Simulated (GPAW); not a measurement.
# A GW run on Al2O3 (Corundum) in GPAW, with inputs changed

What do changed inputs do to GW on Al2O3 (Corundum)?

Calculated with GPAW 26.7.0; PBE and many-body steps on it, plane waves.

### Step 1. Starting point

Symmetry: R-3c, No. 167, trigonal system. Conventional cell: a = 4.760 Å, b = 4.760 Å, c = 12.996 Å, α = 90.00°, β = 90.00°, γ = 120.00°. Nearest to Al lie 6 O at 1.85 to 1.97 Å. O has 4 Al at 1.85 to 1.97 Å nearest. Farther neighbours and most contacts between anions are not listed.

As a file:

```cif
data_structure
_symmetry_space_group_name_H-M 'R-3c:H'
_symmetry_Int_Tables_number 167
_cell_length_a 4.7605
_cell_length_b 4.7605
_cell_length_c 12.9956
_cell_angle_alpha 90.000
_cell_angle_beta 90.000
_cell_angle_gamma 120.000
_cell_volume 255.05
loop_
_atom_site_label
_atom_site_type_symbol
_atom_site_symmetry_multiplicity
_atom_site_Wyckoff_symbol
_atom_site_fract_x
_atom_site_fract_y
_atom_site_fract_z
_atom_site_occupancy
Al1 Al 12 c 0.66667 0.33333 0.18549 1
O1 O 18 e 0.64001 0.66667 0.41667 1
```

The cell and positions come from the Crystallography Open Database and are kept as given unless a step says otherwise.

### Step 2. Base

This step: GPAW 26.7.0; G0W0 on PBE, plane waves, PAW.

Now the one-shot GW correction: screening in the RPA, then the self-energy of the levels asked for.

run.py reads:

```python
import json
import numpy as np
from gpaw.mpi import world
from gpaw.response.g0w0 import G0W0

gw = G0W0('full.gpw',
    filename='gw',
    kpts=[0],
    bands=(22, 26),
    ecut=60,
    nbands=89,
    integrate_gamma='WS',
    ppa=True)
gw.calculate()
res = {mode: {k: v for k, v in r.items() if k != 'sigma_eskwn'}
       for mode, r in gw.all_results.items()}

if world.rank == 0:
    with open('result.json', 'w') as f:
        json.dump(res, f, default=lambda x: x.tolist())
```

The run is started by

```console
mpirun -n 8 gpaw python run.py
```

Numbers of over 12 decimals in the logs are rounded to 6 here.

Log:

```text
Using integrator: PointIntegrator
FrequencyGridDescriptor(from 0.000+0.000j to 0.000+27.211j eV, 2 points)
Nonperiodic BCs:  [False False False]
Using integrator: PointIntegrator
FrequencyGridDescriptor(from 0.000+0.000j to 0.000+27.211j eV, 2 points)
Nonperiodic BCs:  [False False False]
  ___  _ _ _
 |   || | | |
 | | || | | |
 |__ ||_____|
 |___|

BZ k-points: Symmetries present (total): 6

  [... matrices ...]
64 k-points: 4 x 4 x 4 Monkhorst-Pack grid + [1/8,1/8,1/8]
14 k-points in the irreducible part of the Brillouin zone
       k-points in crystal coordinates                weights
   0:     0.00000000    0.00000000    0.00000000          1/64
   1:     0.25000000    0.00000000   -0.25000000          6/64
   2:     0.25000000    0.00000000    0.00000000          6/64
   3:     0.25000000    0.25000000   -0.25000000          6/64
   4:     0.25000000    0.25000000    0.00000000          6/64
   5:     0.25000000    0.25000000    0.25000000          2/64
   6:     0.50000000    0.00000000    0.00000000          3/64
   7:     0.50000000    0.00000000    0.25000000          6/64
   8:     0.50000000    0.25000000   -0.25000000          6/64
   9:     0.50000000    0.25000000    0.00000000          6/64
          ...
  13:     0.50000000    0.50000000    0.50000000          1/64

Distributing spins, k-points and bands (1 x 1 x 4) over 8 processes
Number of blocks: 1

Quasi particle states:
k-points (IBZ indices): [0]
Band range: (22, 26)
  [... matrices ...]
Computational parameters:
Plane wave cut-off: 60 eV
Number of bands: 89
Coulomb cutoff: None
Broadening: 0.1 eV

fxc modes: GW
Kernel: RPA
Using Godby-Needs plasmon-pole approximation:
  Fitting energy: i*E0, E0 = 1.000 Hartree
Summing all q:

Calculating screened Coulomb potential
No Coulomb truncation
FrequencyGridDescriptor(from 0.000+0.000j to 0.000+27.211j eV, 2 points)
Removing empty qpoint cache files...

Calculating chi0 body with:
    Ground state adapter containing:
    Number of spins: 1
    Number of kpoints: 64
    Number of irreducible kpoints: 14
    Number of completely occupied states: 24
    Number of partially occupied states: 24
    Occupied states memory: 9.8876953125 M / cpu

    Linear response parametrization:
    q_c: [0.0, 0.0, 0.0]
    Number of frequency points: 2
    Planewave cutoff: 60.0
    Number of bands: 89
    Number of planewaves: 89
    Broadening (eta): 1e-06
    comm.size: 8
    kncomm.size: 8
    blockcomm.size: 1

    Memory estimate of potentially large arrays:
        chi0_wGG: 0.241730 M / cpu
Integrating chi0 body.

Symmetries of q_c:
    Direct symmetries (Uq -> q): 6
    Indirect symmetries (TUq -> q): 0
In total 6 allowed symmetries.

  [... matrices ...]
14 groups of equivalent kpoints. 78.125% reduction.

Integral kind: response function
Integrating chi0 head and wings.

Symmetries of q_c:
    Direct symmetries (Uq -> q): 6
    Indirect symmetries (TUq -> q): 0
In total 6 allowed symmetries.

  [... matrices ...]
14 groups of equivalent kpoints. 78.125% reduction.

Integral kind: response function wings

Calculating chi0 body with:
    Ground state adapter containing:
    Number of spins: 1
    Number of kpoints: 64
    Number of irreducible kpoints: 14
    Number of completely occupied states: 24
    Number of partially occupied states: 24
    Occupied states memory: 9.8876953125 M / cpu

    Linear response parametrization:
[... the further q-points ...]

Results:
f:      Occupation numbers
eps:     KS-eigenvalues [eV]
vxc:     KS vxc [eV]
exx:     Exact exchange [eV]
sigma:   Self-energies [eV]
dsigma:  Self-energy derivatives
Z:       Renormalization factors
qp:      QP-energies [eV]

k-point 0 (0): (0.000, 0.000, 0.000)                GW
band       f     eps     vxc     exx   sigma  dsigma       Z      qp
                                                                   GW
  22   1.000   6.218 -21.429 -26.959   4.571  -0.214   0.824   5.429
  23   1.000   6.261 -21.425 -26.890   4.539  -0.213   0.824   5.497
  24   0.000  12.487 -16.590 -11.379  -3.345  -0.159   0.863  14.097
  25   0.000  15.411 -13.555  -7.947  -3.619  -0.155   0.866  17.134
```

Wall time 64 s (8 MPI ranks of Arm Neoverse V2, shared host); peak memory 2.6 GiB.

Numbers from this step:

| Item | Value |
| --- | --- |
| G0W0 gap on the points computed | 8.599 eV |
| least direct G0W0 gap on the computed points | 8.599 eV |
| Z at the valence top | 0.8241 |
| Z at the conduction bottom | 0.8629 |
| starting gap on the mesh | 6.226 eV |
| k of the valence top | 0, 0, 0 |
| k of the conduction bottom | 0, 0, 0 |

The gap on the mesh goes from 6.23 eV to 8.60 eV, a correction of +2.37 eV.

### Step 3. Unknown treatment of q = 0

run.py, as its differences from that of step 2:

```diff
@@ -9,5 +9,5 @@
     bands=(22, 26),
-    ecut=60,
-    nbands=89,
-    integrate_gamma='WS',
+    ecut=80,
+    nbands=138,
+    integrate_gamma='analytic',
     ppa=True)
```

The run is started by

```console
mpirun -n 8 gpaw python run.py
```

Log:

```text

--- the script ended with ---
KeyError: 'analytic'
```

It took 11 s on 8 MPI ranks; peak memory 0.95 GiB.

The run stopped with an error after 11 s.

The fault put into this input: unknown treatment of q = 0.

### Step 4. The runs together

Times are wall times on 8 MPI ranks of Arm Neoverse V2, shared host, good to a factor of about two.

| run | mesh | bands | screening cutoff (eV) | DFT gap (eV) | gap on the mesh (eV) | direct (eV) | time |
| --- | --- | --- | --- | --- | --- | --- | --- |
| base | 4×4×4 | 89 | 60 | 6.226 | 8.599 | 8.599 | 64 s |

### Step 5. Summary of results

```json
{
  "base": "8.599 eV",
  "known limits": "not at the basis limit"
}
```

**Reading.** Bands and cutoff are finite, so the gap is not at the basis limit. The miss can reach some tenths of an eV and take either sign; the mesh is an error of its own. These stock PAW sets were not made for GW. In the G0W0 run levels were corrected at 1 k point alone, so a gap called «on the mesh» is the least over those, and an edge elsewhere would be missed.

[Paths, hosts, dates, memory and timing lines, banners, echoed tables and standing remarks are left out of the program output.]

[Logs are printed without paths, hosts, clocks, repeated set-up lines and the standing remarks that a program may print on its own settings, such as how far it seeks lower states.]

[Runs of the session that timed out or met a known fault of the program may be left out.]

[Hosts, paths, dates, database ids (printed as entryN), source tags and the programs' standing remarks are cut or masked in the printed files.]
